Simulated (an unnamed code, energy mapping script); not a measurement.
# Spin model of EuO in the rock-salt structure from collinear orders

How strongly do the moments of EuO in the rock-salt structure couple under PBEsol+U (7.8 eV)? The plan is to run several orders and fit a Heisenberg model.

Calculated with the unnamed code; PBEsol with U = 7.8 eV on Eu f; plane waves, collinear spin, no spin–orbit coupling.

**What experiment says.**

For EuO, rock salt (literature value, 300 K), “Epitaxy, stoichiometry, and magnetic properties of Gd-doped EuO films on YSZ (001)” (2009, arxiv:0903.1632) quotes earlier work: lattice constant a (cubic lattice constant) 5.144 Å [Literature value at room temperature, quoted for substrate matching].

For EuO, rock salt (undoped EuO, earlier literature), “Growth of EuO single crystals at reduced temperatures” (2016, arxiv:1611.07465) quotes earlier work: ordering temperature (Curie temperature of pristine EuO) 69 K [literature value quoted for comparison].

This is a report of a sequence of runs, with most program output left out.

**1. Set-up**

Symmetry: Fm-3m, No. 225, cubic system. Conventional cell: a = 5.185 Å, b = 5.185 Å, c = 5.185 Å, α = 90.00°, β = 90.00°, γ = 90.00°. Eu has 6 O at 2.59 Å nearest. Nearest to O lie 6 Eu at 2.59 Å. rocksalt prototype, lattice guessed from radii. Farther neighbours and most contacts between anions are not listed.

This cell was built for the study (rocksalt prototype, lattice guessed from radii), not taken from an experiment; the compound need not form in this structure.

The cell was relaxed beforehand in the unnamed code under PBE with U = 6.9 eV on Eu f, from parallel moments.

The U corrects the self-interaction that lets semilocal functionals spread d and f electrons too far. Its value here is typed, not computed.

**2. Probe run**

One run in the crystal's own cell, under PBEsol with U = 6.6 eV on Eu f, shows which elements keep a moment. Transition or f elements with 0.3 μB or more enter the spin model; moments induced on other atoms do not.

Input file input.yaml:

```yaml
crystal:
  lattice:
    - [0.0, 2.592559997, 2.592559997]
    - [2.592559997, 0.0, 2.592559997]
    - [2.592559997, 2.592559997, 0.0]
  atoms:
    - { symbol: Eu, position: [0.0, 0.0, 0.0], spin: 7.0 }
    - { symbol: O, position: [0.5, 0.5, 0.5] }
magnetization:
  spin_polarized: true
kpoints:
  mp_grid: { grid: [9, 9, 9] }
hamiltonian:
  xc: pbesol
  hubbard: { sites: [{ species: Eu, l: f, u_eff: 6.6 }] }
scf:
  occupations: { method: fermi_dirac, width: 0.05 }
output:
  eigenvalues: true
```

Started as:

```console
$ dft run input.yaml --threads 1 --pin off --max-ram 3072MiB --backend cpu --events-out ev --progress --plain --runs-dir out
```

It took 11 s on 1 thread of Arm Neoverse V2, shared host; peak memory 0.37 GiB.

Spin moment in the sphere by atom:

| atom | spin moment in the sphere (μB) |
| --- | --- |
| Eu1 | 6.76 |
| O2 | -0.09 |

The run ends ferromagnetic; Eu carries the moments.

**3. Parallel start in cell A (4 atoms)**

The parallel order is the zero of energy for this cell and mesh.

Input file input.yaml:

```yaml
crystal:
  lattice:
    - [0.0, -2.592559997, -2.592559997]
    - [0.0, 2.592559997, -2.592559997]
    - [5.1851199941, 0.0, 0.0]
  atoms:
    - { symbol: Eu, position: [0.5, 0.5, 0.5], spin: 7.0 }
    - { symbol: Eu, position: [0.0, 0.0, 0.0], spin: 7.0 }
    - { symbol: O, position: [0.5, 0.5, 0.0] }
    - { symbol: O, position: [0.0, 0.0, 0.5] }
magnetization:
  spin_polarized: true
kpoints:
  mp_grid: { grid: [7, 7, 5] }
hamiltonian:
  xc: pbesol
  hubbard: { sites: [{ species: Eu, l: f, u_eff: 7.8 }] }
scf:
  occupations: { method: fermi_dirac, width: 0.04 }
output:
  eigenvalues: true
  write_density: true
  write_potential: true
  elf: true
  volumetric_format: npy
```

Wall time 3.3 min (1 thread); peak memory 0.46 GiB.

Spin moment in the sphere by atom:

| atom | spin moment in the sphere (μB) |
| --- | --- |
| Eu1 | 6.77 |
| Eu2 | 6.77 |
| O3 | -0.09 |
| O4 | -0.09 |

The run ends ferromagnetic.

Spin density in the ac plane of the conventional cell at fractional y = 0.000, with atoms of Eu and O within 0.2 Å of it.

Values in e/Å³, 13 rows by 14 columns, each cell a mean:
```
 9  3  0  0  0  0  0  0  0  0  0  0  1  7
 1  1  0  0  0  0  0  0  0  0  0  0  0  1
 0  0  0  0  0  0  0  0  0  0  0  0  0  0
 0  0  0  0  0  0  0  0  0  0  0  0  0  0
 0  0  0  0  0  0  1  1  0  0  0  0  0  0
 0  0  0  0  0  1  6  8  3  0  0  0  0  0
 0  0  0  0  0  2 10 14  4  0  0  0  0  0
 0  0  0  0  0  1  3  4  1  0  0  0  0  0
 0  0  0  0  0  0  0  0  0  0  0  0  0  0
 0  0  0  0  0  0  0  0  0  0  0  0  0  0
 0  0  0  0  0  0  0  0  0  0  0  0  0  0
 4  1  0  0  0  0  0  0  0  0  0  0  1  3
13  4  0  0  0  0  0  0  0  0  0  0  2  9
```
Columns run along a (5.2 Å), rows up along c (5.2 Å), edges of the conventional cell, whose origin can differ from the input's. Atoms in or near the plane, at fractional coordinates: Eu at (0.50, 0.50), Eu at (0.00, 0.00), O at (0.00, 0.50), O at (0.50, 0.00).

ELF in the ac plane of the conventional cell at fractional y = 0.000, with atoms of Eu and O within 0.2 Å of it. It is the smooth field of the valence electrons, not physical close to the nuclei.

Ten even steps from '_' (0.05) to '@' (0.79), each cell a mean:
```
==%%%%::==@@@@%%@@##..++@@**
@@%%++..--%%@@@@@@++..::##@@
==--..____::----::..____::==
::::..____..----::______..::
@@%%++__::##@@@@%%==__::##@@
%%@@##..++@@**++%%##::==@@@@
++@@##..++@@==..%%%%::==@@##
@@@@**..==@@%%%%@@##..--@@@@
##**--__..++##%%**::__..++**
....________......________..
##++::__..==****++--__..==**
%%@@**..--@@@@@@@@**..==%%@@
..%%%%::==@@##++@@##..++@@==
```
Columns run along a (5.2 Å), rows up along c (5.2 Å), edges of the conventional cell, whose origin can differ from the input's. Atoms in or near the plane, at fractional coordinates: Eu at (0.50, 0.50), Eu at (0.00, 0.00), O at (0.00, 0.50), O at (0.50, 0.00).

**4. Compensated +− start in cell A (4 atoms)**

This order reverses 8 of the 12 neighbours at 3.67 Å and 0 of the 6 neighbours at 5.18 Å, counted for an average magnetic atom.

input.yaml: that of step 3 with these lines changed.

```diff
@@ -7,3 +7,3 @@
     - { symbol: Eu, position: [0.5, 0.5, 0.5], spin: 7.0 }
-    - { symbol: Eu, position: [0.0, 0.0, 0.0], spin: 7.0 }
+    - { symbol: Eu, position: [0.0, 0.0, 0.0], spin: -7.0 }
     - { symbol: O, position: [0.5, 0.5, 0.0] }
```

Elapsed: 36 s, on 1 thread; peak memory 0.45 GiB.

Spin moment in the sphere by atom:

| atom | spin moment in the sphere (μB) |
| --- | --- |
| Eu1 | 6.76 |
| Eu2 | -6.76 |
| O3 | 0.03 |
| O4 | -0.03 |

The run ends antiferromagnetic, 17.60 meV a magnetic atom above the parallel order of its cell.

Spin density in the ac plane of the conventional cell at fractional y = 0.000, with atoms of Eu and O within 0.2 Å of it.

Ten even steps from '_' (-13 e/Å³) to '@' (14 e/Å³), each cell a mean:
```
..--======================::
============================
============================
============================
============++++++==========
==========++##%%++++========
==========++%%@@**++========
==========++****++==========
============++++============
============================
============================
--========================--
__--======================..
```
Columns run along a (5.2 Å), rows up along c (5.2 Å), edges of the conventional cell, whose origin can differ from the input's. Atoms in or near the plane, at fractional coordinates: Eu at (0.50, 0.50), Eu at (0.00, 0.00), O at (0.00, 0.50), O at (0.50, 0.00).

ELF in the ac plane of the conventional cell at fractional y = 0.000, with atoms of Eu and O within 0.2 Å of it. It is the smooth field of the valence electrons, not physical close to the nuclei.

Ten even steps from '_' (0.04) to '@' (0.79), each cell a mean:
```
==%%%%::==@@@@%%@@##..++@@**
@@%%++..--%%@@@@@@++..::##@@
==--..____::----::..____::==
::::..____..----::______..::
@@%%++__::##@@@@%%==__::##@@
%%@@##..++@@**++%%##::==@@@@
++@@##..++@@==..%%%%::==@@##
@@@@**..==@@%%%%@@##..==@@@@
##**--__..++##%%**::__..++**
....________......________..
##++::__..==****++--__..==**
%%@@**..--@@@@@@@@**..==%%@@
..%%%%::==@@##++@@##..++@@==
```
Columns run along a (5.2 Å), rows up along c (5.2 Å), edges of the conventional cell, whose origin can differ from the input's. Atoms in or near the plane, at fractional coordinates: Eu at (0.50, 0.50), Eu at (0.00, 0.00), O at (0.00, 0.50), O at (0.50, 0.00).

**5. Parallel start in cell B (4 atoms)**

The parallel order again, as the reference for this cell.

This run holds the same structure in another cell (c 5.185 → 6.350 Å, α 90.0 → 73.2°, β 90.0 → 73.2°, γ 90.0 → 60.0°).

input.yaml, the sections that differ from step 4:

```yaml
crystal:
  lattice:
    - [0.0, -2.592559997, -2.592559997]
    - [-2.592559997, 0.0, -2.592559997]
    - [2.592559997, 2.592559997, -5.1851199941]
  atoms:
    - { symbol: Eu, position: [0.5, 0.5, 0.5], spin: 7.0 }
    - { symbol: Eu, position: [0.0, 0.0, 0.0], spin: 7.0 }
    - { symbol: O, position: [0.75, 0.75, 0.75] }
    - { symbol: O, position: [0.25, 0.25, 0.25] }
kpoints:
  mp_grid: { grid: [8, 8, 8] }
output:
  eigenvalues: true
# magnetization, hamiltonian, scf: as in step 4
```

It took 7.2 min on 1 thread; peak memory 0.61 GiB.

The run ends ferromagnetic. For each magnetic atom its energy differs from the parallel run of the first cell by -0.21 meV, an error that one common reference would have brought in.

**6. Order 4: compensated +−, cell B of 4 atoms**

This order reverses 6 of the 12 neighbours at 3.67 Å and 6 of the 6 neighbours at 5.18 Å, counted for an average magnetic atom.

input.yaml: that of step 5 with these lines changed.

```diff
@@ -7,3 +7,3 @@
     - { symbol: Eu, position: [0.5, 0.5, 0.5], spin: 7.0 }
-    - { symbol: Eu, position: [0.0, 0.0, 0.0], spin: 7.0 }
+    - { symbol: Eu, position: [0.0, 0.0, 0.0], spin: -7.0 }
     - { symbol: O, position: [0.75, 0.75, 0.75] }
```

It took 91 s on 1 thread; peak memory 0.6 GiB.

The run ends antiferromagnetic, 15.41 meV a magnetic atom above the parallel order of its cell.

**7. Run 5 (parallel; cell C, 6 atoms)**

input.yaml, the sections that differ from step 6:

```yaml
crystal:
  lattice:
    - [0.0, 2.592559997, 2.592559997]
    - [0.0, 2.592559997, -2.592559997]
    - [-7.7776799911, -2.592559997, 0.0]
  atoms:
    - { symbol: Eu, position: [0.0, 0.0, 0.0], spin: 7.0 }
    - { symbol: Eu, position: [0.333333333, 0.333333333, 0.666666667], spin: 7.0 }
    - { symbol: Eu, position: [0.666666667, 0.666666667, 0.333333333], spin: 7.0 }
    - { symbol: O, position: [0.833333333, 0.833333333, 0.666666667] }
    - { symbol: O, position: [0.166666667, 0.166666667, 0.333333333] }
    - { symbol: O, position: [0.5, 0.5, 0.0] }
kpoints:
  mp_grid: { grid: [7, 7, 7] }
# magnetization, hamiltonian, scf, output: as in step 6
```

It took 15 min on 1 thread; peak memory 0.73 GiB.

The run ends ferromagnetic. For each magnetic atom its energy differs from the parallel run of the first cell by -0.13 meV, an error that one common reference would have brought in.

**8. Uncompensated ++− start in cell C (6 atoms)**

This order reverses 5.33 of the 12 neighbours at 3.67 Å and 1.33 of the 6 neighbours at 5.18 Å, counted for an average magnetic atom.

input.yaml: that of step 7 with these lines changed.

```diff
@@ -8,3 +8,3 @@
     - { symbol: Eu, position: [0.333333333, 0.333333333, 0.666666667], spin: 7.0 }
-    - { symbol: Eu, position: [0.666666667, 0.666666667, 0.333333333], spin: 7.0 }
+    - { symbol: Eu, position: [0.666666667, 0.666666667, 0.333333333], spin: -7.0 }
     - { symbol: O, position: [0.833333333, 0.833333333, 0.666666667] }
```

Elapsed: 2.7 min, on 1 thread; peak memory 0.72 GiB.

The run ends ferrimagnetic, 12.31 meV a magnetic atom above the parallel order of its cell.

**9. From energies to couplings**

Each energy difference is a sum of couplings weighted by the pairs that the order reverses. A few near shells are fitted to the differences by least squares. Energies are those extrapolated to zero occupation width, not the free energies F.

Energies from the parallel order of the same cell:

| order | atoms | energy (meV a magnetic atom) | moments (μB) | moments kept as typed | opposed neighbours at 3.67, 5.18 Å |
| --- | --- | --- | --- | --- | --- |
| parallel in cell A | 4 | 0.00 | 6.77 | yes | 0, 0 |
| compensated +− in cell A | 4 | 17.60 | 6.76 | yes | 8, 0 |
| parallel in cell B | 4 | 0.00 | 6.77 | yes | 0, 0 |
| compensated +− in cell B | 4 | 15.41 | 6.77 | yes | 6, 6 |
| parallel in cell C | 6 | 0.00 | 6.77 | yes | 0, 0 |
| uncompensated ++− in cell C | 6 | 12.31 | 6.76 to 6.77 | yes | 5.33, 1.33 |

The Heisenberg fit (each pair counts twice, positive J is ferromagnetic):

| pair | distance (Å) | neighbours | J (meV) |
| --- | --- | --- | --- |
| Eu–Eu | 3.67 | 12 | 1.10 |
| Eu–Eu | 5.18 | 6 | 0.183 |

Adding the shell at 6.35 Å gives 1.1, 0.18 and 0.0077 meV and a mean-field temperature of 111 K, an exact solve that tests nothing.

The script's first fit took in one more shell; these couplings, and the temperatures drawn from them, were computed anew from the same energies.

In mean field these couplings order at 111 K, at q = 0 (the pattern repeats with the chemical cell).

**10. Ordering temperature by Monte Carlo**

Mean field ignores fluctuations and overstates the ordering temperature, so the model is also sampled. The heat capacity peaks where order sets in.

Classical unit spins with these couplings on 8×8×6 copies of a cell that holds the lowest order (768 spins), heat-bath sweeps, cooled from random directions, 300 sweeps to settle and 900 measured at each temperature.

| T (K) | order along the lowest pattern | net moment | heat capacity (k_B a spin) |
| --- | --- | --- | --- |
| 13.3 | 0.95 | 0.95 | 0.88 |
| 24.7 | 0.90 | 0.90 | 1.06 |
| 36.2 | 0.85 | 0.85 | 1.03 |
| 47.6 | 0.79 | 0.79 | 1.27 |
| 59.0 | 0.72 | 0.72 | 1.39 |
| 70.5 | 0.63 | 0.63 | 1.75 |
| 76.2 | 0.56 | 0.56 | 1.75 |
| 81.9 | 0.48 | 0.48 | 2.46 |
| 87.6 | 0.38 | 0.38 | 2.08 |
| 99.0 | 0.18 | 0.18 | 1.10 |
| 110 | 0.10 | 0.10 | 0.40 |
| 122 | 0.08 | 0.08 | 0.24 |

The smoothed heat capacity peaks at 82.7 K.

**11. Results**

```
lowest order tried                    : parallel
largest fitted value, Eu–Eu at 3.67 Å : 1.10 meV
ordering temperature, mean field      : 111 K
heat-capacity peak, Monte Carlo       : 82.7 K
```

What this shows: Of the orders tried, EuO in the rock-salt structure prefers parallel moments under PBEsol+U (7.8 eV), and the heat capacity of the fitted model peaks near 83 K (Monte Carlo, classical spins). The largest fitted coupling is the Eu–Eu pair at 3.67 Å, ferromagnetic at 1.1 meV, across a ligand at about 90°. The orders also reverse pairs at 6.35 and 7.33 Å, which are not fitted, so the fitted values hold their part too. With 3 differences for 2 couplings the fit misses by 0.063 meV at most, a small part of the spread. Taking in the shell at 6.35 Å as well gives 1.1, 0.18 and 0.0077 meV and a mean-field temperature of 111 K. The shorter fit, which has an equation to spare, is the one used. In the fitted orders moments change by up to 0.17 % against the parallel run of the same cell, so their size stays put. Monte Carlo puts the peak at 0.75 of the mean-field temperature, since mean field leaves out fluctuations. In tests on simple cubic and body-centred models such peaks lay 5 to 6 % under the bulk value. The parallel order holds 7 μB a magnetic atom, spin 3.5; the common factor (S+1)/S would raise the classical 82.7 K to 106 K, a correction that often overshoots. The classical value and the one scaled by (S+1)/S differ by a factor of 1.3, so closeness of either to the measured temperature is partly a matter of convention. The cell was built from a prototype and relaxed; a distortion that needs a larger cell, or another structure that the compound may prefer, is not captured.

Computed beside measured:

| quantity | measured | PBE (U 6.9 eV) | PBEsol+U (7.8 eV), Monte Carlo | PBEsol+U (7.8 eV), Monte Carlo × (S+1)/S |
| --- | --- | --- | --- | --- |
| lattice constant a (Å) | 5.144 | 5.185 (+0.8 %) | - | - |
| ordering temperature (spin model) (K) | 69 | - | 83 (+19.9 %) | 106 (+54.1 %) |

Measured values from arxiv:0903.1632 (2009) and arxiv:1611.07465 (2016).

**Verdict.** The lattice constant a is off by +0.8 %. The ordering temperature is off by +19.9 % at PBEsol+U (7.8 eV), Monte Carlo: fair agreement. The grades are ours: good and fair within 0.7 and 1.5 % for the lattice constant a. Zero-point motion and thermal expansion (measured at up to 300 K) are not in the computed lattice constants.

[Logs and program files are shortened in this print: banners, set-up blocks, solver, clock and traceback lines can be left out without a mark of their own.]

[Logs are printed without paths, hosts, clocks, repeated set-up lines and the standing remarks that a program may print on its own settings, such as how far it seeks lower states.]

[Hosts, paths, dates, database ids (printed as entryN), source tags and the programs' standing remarks are cut or masked in the printed files.]

[Where a cell is said to come from a database of computed structures, the database is the Materials Project.]
